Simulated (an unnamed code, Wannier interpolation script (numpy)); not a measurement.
**Strain and the Hall conductivities of TiAu**

Aim: follow the Hall conductivities of TiAu as the cell is strained.

Calculated with the unnamed code; PBEsol, plane waves, spinors with spin–orbit coupling; Wannier interpolation.

**1. Set-up**

It takes space group Pm-3m (No. 221, cubic). The conventional cell has a = 3.254 Å, b = 3.254 Å, c = 3.254 Å, α = 90.00°, β = 90.00°, γ = 90.00°. Nearest to Ti lie 8 Au at 2.82 Å. Nearest to Au lie 8 Ti at 2.82 Å. Farther neighbours are not listed.

The cell is taken from the Crystallography Open Database. 

**2. The state with spin–orbit coupling, the unnamed code**

Anomalous and spin Hall currents need spin–orbit coupling here, so the states are spinors from the start. The run fixes the density and the energy scale for the windows of the Wannier step. With the coupling on, the direction of the moments lowers the symmetry and decides which components may be finite. A path through the zone is solved too, as a test for the model.

Starting order: parallel moments, majority spin along (0.00, 0.00, 1.00).

File input.yaml:

```yaml
crystal:
  lattice:
    - [3.254, 0.0, 0.0]
    - [0.0, 3.254, 0.0]
    - [0.0, 0.0, 3.254]
  atoms:
    - { symbol: Ti, position: [0.5, 0.5, 0.5], spin: 1.0, spin_axis: [0.0, 0.0, 1.0] }
    - { symbol: Au, position: [0.0, 0.0, 0.0] }
kpoints:
  mp_grid: { grid: [7, 7, 7] }
  band_path:
    path:
      - [0.0, 0.0, 0.0]
      - [0.0, 0.5, 0.0]
      - [0.5, 0.5, 0.0]
      - [0.0, 0.0, 0.0]
      - [0.5, 0.5, 0.5]
      - [0.0, 0.5, 0.0]
    npoints: 15
scf:
  occupations: { method: fermi_dirac, width: 0.05 }
  n_extra_bands: 23
  max_iter: 120
hamiltonian:
  xc: pbesol
  pseudopotentials: { kind: nc_fr }
magnetization:
  noncollinear: true
  spin_orbit: true
basis:
  ecutwfc: 910.0
output:
  write_bands: true
  eigenvalues: true
checkpoint:
  write: ck
```

Command:

```console
> dft run input.yaml --threads 2 --pin off --max-ram 5120MiB --backend cpu --events-out ev --progress --plain --runs-dir out
```

Numbers of over 12 decimals in the logs are rounded to 6 here.

The log of the run:

```text
Warning: basis.ecutwfc = 910 eV is below the records' recommended 1142.878222 eV, and the density's cutoff is lower with it unless basis.ecutrho_ratio is high enough to keep the records' density cutoff: compare with a run at a higher cutoff
scf.n_extra_bands = 23 over 31 filled bands (N_el = 31.0): the run solves 54 bands
Engine: dft, aarch64-unknown-linux-gnu
Pseudopotentials: kind: nc_fr
[...]
k-point 0: bands = [... 27 lower, 13.5209, 17.1862, 17.1871, 18.0918, 18.0931, 18.9785, 19.0127, 19.0589, ... 19 higher]
  k-point 1: bands = [... 27 lower, 13.4881, 16.9939, 17.2210, 17.9063, 18.0737, 18.4963, 18.6173, 18.9092, ... 19 higher]
  k-point 2: bands = [... 27 lower, 13.4756, 16.5362, 16.8736, 17.3932, 17.4717, 17.7963, 17.8849, 18.2529, ... 19 higher]
  k-point 39: bands = [... 27 lower, 14.8454, 15.5187, 15.6262, 15.9398, 16.1022, 18.8807, 18.8863, 19.9293, ... 19 higher]
[key lines of the parts left out:]
SCF converged after 17 iterations
Magnetization: |M| = 1.0919 μB,  M = (-0.0000, +0.0000, +1.0919) μB
Free energy (F): -5632.219995 eV
Fermi energy:    17.261054 eV
```

Elapsed: 65 s, on 2 threads of Arm Neoverse V2, shared host; peak memory 0.65 GiB; 2.1 min of CPU time.

Read from the output:

```yaml
fermi_energy: 17.26 eV
magnetization: 1.092 μB
```

The run ends ferromagnetic, in the typed pattern.

The cutoff lies under the one recommended for these potentials, to save time; total energies need not be converged at it.

**3. Overlaps and projections**

The dense sums are done on a tight-binding model made from this coarse mesh. The frozen window covers the Fermi energy, where the model has to be best; the outer window reaches high to give the trial orbitals states to project on.

Trial orbitals: Ti 4s, Ti 4p, Ti 3d, Au 6s, Au 6p and Au 5d (36 spinor functions). The windows are counted from the Fermi energy of the run before: outer to 37.3 eV above it, frozen to 3.0 eV.

input.yaml, the sections that differ from step 2:

```yaml
kpoints:
  mp_grid: { grid: [7, 7, 7] }
checkpoint:
  read: ck
  post_process_only: true
output:
  wannier:
    kmesh: [4, 4, 4]
    projections:
      - { species: Ti, l: s, shell: 4 }
      - { species: Ti, l: p, shell: 4 }
      - { species: Ti, l: d, shell: 3 }
      - { species: Au, l: s, shell: 6 }
      - { species: Au, l: p, shell: 6 }
      - { species: Au, l: d, shell: 5 }
    seedname: w
    disentanglement: { window: [8.28, 54.56], frozen_window: [8.28, 20.26] }
# crystal, scf, hamiltonian, magnetization, basis: as in step 2
```

The log of the run:

```text
[...]
Ti: the file doesn't list 4p, so it is added from the neutral free atom
Au: the file doesn't list 6p, so it is added from the neutral free atom
[...]
Crystal: 2 atoms, lattice volume = 34.455 Å³
Basis set: ecut = 910 eV, 2109 PW (Γ)
Bands: 54, of which v1, the nominal top of the filled ones, is band 31 counted from 1 (30 counted from 0)
Symmetry: 8 space group operations + 8 with time reversal
[...]
--- Band table (eV; the first three rows and the last of 40) ---
  k-point 0: bands = [... 27 lower, 13.5209, 17.1862, 17.1871, 18.0918, 18.0931, 18.9785, 19.0127, 19.0589, ... 19 higher]
  k-point 1: bands = [... 27 lower, 13.4881, 16.9939, 17.2210, 17.9063, 18.0737, 18.4963, 18.6173, 18.9092, ... 19 higher]
  k-point 2: bands = [... 27 lower, 13.4756, 16.5362, 16.8736, 17.3932, 17.4717, 17.7963, 17.8849, 18.2529, ... 19 higher]
  k-point 39: bands = [... 27 lower, 14.8454, 15.5187, 15.6262, 15.9398, 16.1022, 18.8807, 18.8863, 19.9293, ... 19 higher]
[key lines of the parts left out:]
Magnetization: |M| = 1.0919 μB,  M = (-0.0000, -0.0000, +1.0919) μB
Free energy (F): -5632.219995 eV
Fermi energy:    17.261054 eV
```

Elapsed: 1.9 min, on 2 threads; peak memory 0.96 GiB; 3.8 min of CPU time.

The run warns that some states missed the solver's threshold; the test on the path below shows whether that reached the model.

The run wrote the overlaps, projections and energies for the next step.

**4. Sums over the zone**

Now the model is summed over the zone. Several meshes show the convergence; the finer ones use the symmetry of the state to skip equivalent points.

A script picks the subspace from the projections, lowers the spread by a short descent, and takes spin and orbital operators from the orthonormalised projections. Pairs of states closer than 0.02 eV are damped in the spin and orbital sums (the key broadening serves the optics alone). Meshes are rounded to multiples of the Wannier mesh, and the results are averaged over the point group, which imposes its zeros and equalities. The tops of the windows are set anew from the energies on the Wannier mesh. The key l_leaves_out drops the listed p shells from the orbital operator. Vectors are given as (σ_yz, σ_zx, σ_xy). The axis is that of the majority spin, which the programs print as a positive magnetization (up less down electrons); the magnetic moment of electrons points against their spin, so papers that count along it give the other sign.

File berry.in:

```
seed = w
model = projections
fermi_energy = 17.26105
temperature = 300
threads = 2
electrons = 15
moments = -0.000 0.000 0.702  -0.000 0.000 0.108
meshes = 16 16 16  36 36 36  56 56 56
reduce_mesh = true
outer_window = 8.28 53.50
frozen_window = 8.28 20.26
subspace_iterations = 15
spread_steps = 150
start = atomic
l_leaves_out = 2 5  # p shells of the metals
broadening = 0.05
plane = -0.0 -0.5 -0.5  0 1 0  0 0 1
plane_points = 61
node_window = 0.2
node_mesh = 14
tight_binding_limit = true
bands_file = bands.tsv
path = 0 0 0  0 0.5 0  0.5 0.5 0  0 0 0  0.5 0.5 0.5  0 0.5 0
check_window = 1.5
```

Command:

```console
> python berry.py berry.in
```

The log of the run:

```text
Wannier interpolation of Berry-phase quantities

 bands 88, functions 36, k-points 64 (4 4 4), neighbours 6
 states in the outer window: 62 to 71; frozen: 20 to 24
 subspace: Omega_I = 28.3095 A^2 after 15 iterations; least singular value of the projections 6.31e-02; spread descent 41 steps; share on the trial orbitals 0.9864
 total spread 45.8626 A^2
   n      centre (A)                     spread (A^2)
   1    1.6270    1.6270    1.6270     1.5879
   2    1.6270    1.6270    1.6270     1.5830
   3    1.6270    1.6270    1.6270     2.0222
   4    1.6270    1.6270    1.6270     2.0618
   5    1.6270    1.6270    1.6270     2.0228
   6    1.6270    1.6270    1.6270     2.0579
[...]
sums are averaged over 16 operations of the point group (8 with time reversal)
 Fermi level of the model for 15 electrons at 300 K: 17.2328 eV (-28 meV from the typed one)

 bands on the path within 1.5 eV of the Fermi level: miss against the run's own, r.m.s. 12.6 meV, largest 51 meV (907 levels)
 model ready after 9 s

 anomalous Hall conductivity at the Fermi level (S/cm)
   mesh            T = 0: yz          zx          xy    |  T: yz          zx          xy       seconds   points summed
   16   16   16          0.0         0.0      -654.1  |         0.0         0.0      -585.6       4.9      4096
   36   36   36          0.0         0.0      -611.4  |         0.0         0.0      -807.5       5.8      4800
   56   56   56          0.0         0.0      -612.8  |         0.0         0.0      -621.6      21.5     18432
 mesh 16 16 16: spin Hall z:xy x:yz y:zx     515.4     355.8     317.5; orbital    2878.2    3030.8    2741.2; Nernst   0.000   0.000  -1.600
 mesh 36 36 36: spin Hall z:xy x:yz y:zx     576.1     369.9     324.3; orbital    2896.6    3000.9    2778.6; Nernst   0.000   0.000  -1.410
 mesh 56 56 56: spin Hall z:xy x:yz y:zx     538.0     377.2     329.2; orbital    2888.6    2964.8    2746.0; Nernst   0.000   0.000  -1.994
 without the off-diagonal position elements, mesh 36 36 36, at T:         0.0         0.0      -812.5
 largest part removed by the averaging on the shifted mesh 16 16 16 (noise of model and mesh): ahc 10, shc 57, ohc 97

 at the Fermi level, T = 300 K: states below 14.998, density of states 2.220 /eV a cell
 anomalous Nernst conductivity yz zx xy (A/(m K)):     0.000     0.000    -1.994
 plasma energies xx yy zz (eV):    4.144    4.144    4.119
 spin moment of the model (muB):    0.000    0.000    1.016
 orbital moment about the atoms (muB):   0.0000   0.0000   0.0461
 spin Hall conductivity ((hbar/e) S/cm); rows current, columns field
   x         0.0        0.0        0.0
             0.0        0.0      377.2
             0.0     -329.2        0.0
   y         0.0        0.0     -377.2
             0.0        0.0        0.0
           329.2        0.0        0.0
   z         0.0      538.0        0.0
          -538.0        0.0        0.0
             0.0        0.0        0.0
 orbital (atom-centred) Hall conductivity ((hbar/e) S/cm); rows current, columns field
   x         0.0        0.0        0.0
             0.0        0.0     2964.8
             0.0    -2746.0        0.0
   y         0.0        0.0    -2964.8
             0.0        0.0        0.0
          2746.0        0.0        0.0
   z         0.0     2888.6        0.0
         -2888.6        0.0        0.0
             0.0        0.0        0.0
[...]
curvature map on 61 x 61 points: largest |Omega| x y z (A^2)        0.2       55.4       56.2

 touching points of neighbouring bands within 0.2 eV: 40 found (6 s; the search isn't exhaustive)
    k (fractional)              lower band  E-EF (eV)  Chern number
   0.0080   0.0080   0.0000       13      -0.047 line or unresolved
  -0.5000   0.0000  -0.4944       15       0.018 line or unresolved
   0.0000   0.5000  -0.4944       15       0.018 line or unresolved
  -0.2803   0.0000  -0.2803       14      -0.110 line or unresolved
   0.0000  -0.2803  -0.2803       14      -0.110 line or unresolved
  -0.0080  -0.0080   0.0000       13      -0.047 line or unresolved
   0.0000   0.5000   0.0179       17       0.056 line or unresolved
   0.5000   0.0000   0.0179       17       0.056 line or unresolved
   0.2194   0.2194   0.2153       13      -0.089       -1
   0.2580  -0.2772   0.0000       15       0.035 line or unresolved
  -0.2773   0.2579   0.0000       15       0.035 line or unresolved
  -0.2194  -0.2194  -0.2153       13      -0.089       +1
   0.2194   0.2194  -0.2153       13      -0.089       +1
  -0.2194  -0.2194   0.2153       13      -0.089       -1
   0.2437  -0.2108  -0.2086       13      -0.102 line or unresolved
  -0.2108   0.2437  -0.2086       13      -0.102 line or unresolved
  -0.2108   0.2437   0.2086       13      -0.102 line or unresolved
   0.2437  -0.2108   0.2086       13      -0.102 line or unresolved
   0.0430   0.5000   0.1225       16       0.100 line or unresolved
  -0.5000   0.0430   0.1225       16       0.100 line or unresolved
  -0.2740  -0.2681   0.0000       15       0.024 line or unresolved
   0.0000   0.3172   0.3169       15      -0.070 line or unresolved
   0.3172   0.0000   0.3169       15      -0.070 line or unresolved
   0.1495   0.2305  -0.5000       15      -0.099 line or unresolved
   0.2305   0.1495  -0.5000       15      -0.099 line or unresolved
   0.0080  -0.0080   0.0000       13      -0.047 line or unresolved
  -0.0080   0.0080   0.0000       13      -0.047 line or unresolved
   0.0249  -0.3494   0.5000       15       0.113 line or unresolved
  -0.3494   0.0249   0.5000       15       0.113 line or unresolved
   0.0000  -0.5000  -0.3547       15       0.123 line or unresolved
   0.5000   0.0000  -0.3547       15       0.123 line or unresolved
  -0.2717   0.0000   0.3219       14      -0.195 line or unresolved
   0.0000  -0.2717   0.3219       14      -0.195 line or unresolved
   0.3223   0.0000  -0.2711       14      -0.196 line or unresolved
   0.0000   0.3223  -0.2711       14      -0.196 line or unresolved
  -0.0430  -0.5000   0.1225       16       0.100 line or unresolved
   0.5000  -0.0430   0.1225       16       0.100 line or unresolved
   0.2803   0.0000   0.2803       14      -0.110 line or unresolved
   0.0000   0.2803   0.2803       14      -0.110 line or unresolved
  -0.2194   0.2194   0.2153       13      -0.089       -1

 done after 54 s
```

It took 54 s on 2 threads; peak memory 0.33 GiB; 92 s of CPU time.

Counting electrons on the dense mesh moves the Fermi energy by -28 meV from the typed one; the mesh and smearing of the self-consistent run and the miss of the model all enter. All sums of the script use the moved value.

The model follows the run's bands within 1.5 eV of the Fermi energy to 13 meV r.m.s. and 51 meV at worst, inside the 50 and 400 meV that were set as limits.

On the meshes from coarse to fine the Hall conductivity along the spin axis at 300 K reads -586, -808 and -622 S/cm. The last step changes it by about 30 %, so the sum is not converged.

On the meshes from coarse to fine the spin Hall component z:xy at 300 K reads 515, 576 and 538 (hbar/e) S/cm. The last step changes it by about 7 %.

T = 300 K, mesh [56, 56, 56]. Table of anomalous Hall conductivity, xy by shift of the Fermi energy, zero at the neutral filling:

```
shift of the Fermi energy (eV)  anomalous Hall conductivity, xy (S/cm)
                         -1.50                                     316
                         -1.40                                     209
                         -1.30                                     134
                         -1.20                                    83.3
                         -1.10                                    47.3
                         -1.00                                    28.3
                         -0.90                                    25.3
                         -0.80                                    70.9
                         -0.65                                     219
                         -0.55                                     268
                         -0.45                                     335
                         -0.35                                     404
                         -0.25                                     519
                         -0.15                                   -91.4
                         -0.05                                    -750
                          0.00                                    -622
                          0.05                                    -460
                          0.15                                     9.7
                          0.25                                     429
                          0.35                                     474
                          0.45                                     553
                          0.55                                     409
                          0.65                                     150
                          0.80                                    47.1
                          0.90                                     1.8
                          1.00                                    75.4
                          1.10                                     431
                          1.20                                     319
                          1.30                                     309
                          1.40                                    -7.5
                          1.50                                     354
```

T = 300 K, mesh [56, 56, 56]. Table of spin Hall conductivity, z:xy by shift of the Fermi energy, zero at the neutral filling:

shift of the Fermi energy (eV), spin Hall conductivity, z:xy ((hbar/e) S/cm) and a bar from the least value:
```
    -1.50        247 ##############
    -1.35        180 ###########
    -1.20        161 ##########
    -1.05        161 ##########
    -0.95        157 ##########
    -0.80        129 ########
    -0.65         54 #####
    -0.50         -7 #
    -0.35        -31 
    -0.20        125 ########
    -0.05        552 ##############################
     0.00        538 #############################
     0.05        498 ###########################
     0.20        197 ############
     0.35         56 #####
     0.50         72 #####
     0.65         24 ###
     0.80          7 ##
     0.95        -35 
     1.05         88 ######
     1.20        137 #########
     1.35        209 ############
     1.50        249 ##############
```

**5. The state with spin–orbit coupling, the unnamed code**

The cell is changed (axial strain +0.040, counted from the unstrained cell), and the chain is run anew.

Starting order: parallel moments, majority spin along (0.00, 0.00, 1.00).

The cell differs from the one that the last finished run ended in (a 3.254 → 3.191 Å, b 3.254 → 3.191 Å, c 3.254 → 3.384 Å).

input.yaml, the sections that differ from step 3:

```yaml
crystal:
  lattice:
    - [3.19080952, 0.0, 0.0]
    - [0.0, 3.19080952, 0.0]
    - [0.0, 0.0, 3.38416]
  atoms:
    - { symbol: Ti, position: [0.5, 0.5, 0.5], spin: 1.0, spin_axis: [0.0, 0.0, 1.0] }
    - { symbol: Au, position: [0.0, 0.0, 0.0] }
kpoints:
  mp_grid: { grid: [7, 7, 6] }
  band_path:
    path:
      - [0.0, 0.0, 0.0]
      - [0.0, 0.5, 0.0]
      - [0.5, 0.5, 0.0]
      - [0.0, 0.0, 0.0]
      - [0.0, 0.0, 0.5]
      - [0.0, 0.5, 0.5]
    npoints: 15
output:
  write_bands: true
  eigenvalues: true
checkpoint:
  write: ck
# scf, hamiltonian, magnetization, basis: as in step 3
```

Command:

```console
> dft run input.yaml --threads 2 --pin off --max-ram 5120MiB --backend cpu --events-out ev --progress --plain --runs-dir out
```

The log of the run:

```text
[...]
Crystal: 2 atoms, lattice volume = 34.455 Å³
Basis set: ecut = 910 eV, 2161 PW (Γ)
Bands: 54, of which v1, the nominal top of the filled ones, is band 31 counted from 1 (30 counted from 0)
Symmetry: 8 space group operations + 8 with time reversal
[...]
k-points: 40 of 294 (time reversal used)
[...]
k-point 0: bands = [... 27 lower, 13.5432, 17.0082, 17.3649, 17.9101, 18.0811, 18.9576, 19.0417, 19.0602, ... 19 higher]
  k-point 1: bands = [... 27 lower, 13.5473, 16.7680, 17.2676, 17.6778, 17.9029, 18.4418, 18.5597, 18.9207, ... 19 higher]
  k-point 2: bands = [... 27 lower, 13.5997, 16.1356, 16.2565, 16.4524, 17.1932, 17.6920, 17.8262, 18.1634, ... 19 higher]
  k-point 39: bands = [... 27 lower, 14.9044, 15.3593, 15.4766, 15.7684, 16.0222, 18.8893, 18.9915, 19.7476, ... 19 higher]
[key lines of the parts left out:]
SCF converged after 16 iterations
Magnetization: |M| = 0.9615 μB,  M = (-0.0000, +0.0000, +0.9615) μB
Free energy (F): -5632.235609 eV
Fermi energy:    17.221349 eV
```

The job ended after 60 s (2 threads; peak memory 0.63 GiB; 2 min of CPU time).

Numbers from this step:

| Item | Value |
| --- | --- |
| Fermi energy | 17.22 eV |
| magnetization | 0.9615 μB |

The run ends ferromagnetic, in the typed pattern.

[end of part 1 of 2]

[Logs and program files are shortened in this print: banners, set-up blocks, solver, clock and traceback lines can be left out without a mark of their own.]

[Logs are printed without paths, hosts, clocks, repeated set-up lines and the standing remarks that a program may print on its own settings, such as how far it seeks lower states.]

[Hosts, paths, dates, database ids (printed as entryN), source tags and the programs' standing remarks are cut or masked in the printed files.]

[Where a cell is said to come from a database of computed structures, the database is the Materials Project.]

[Lattice constants of own cells that a recipe calls measured were typed without a cited source.]
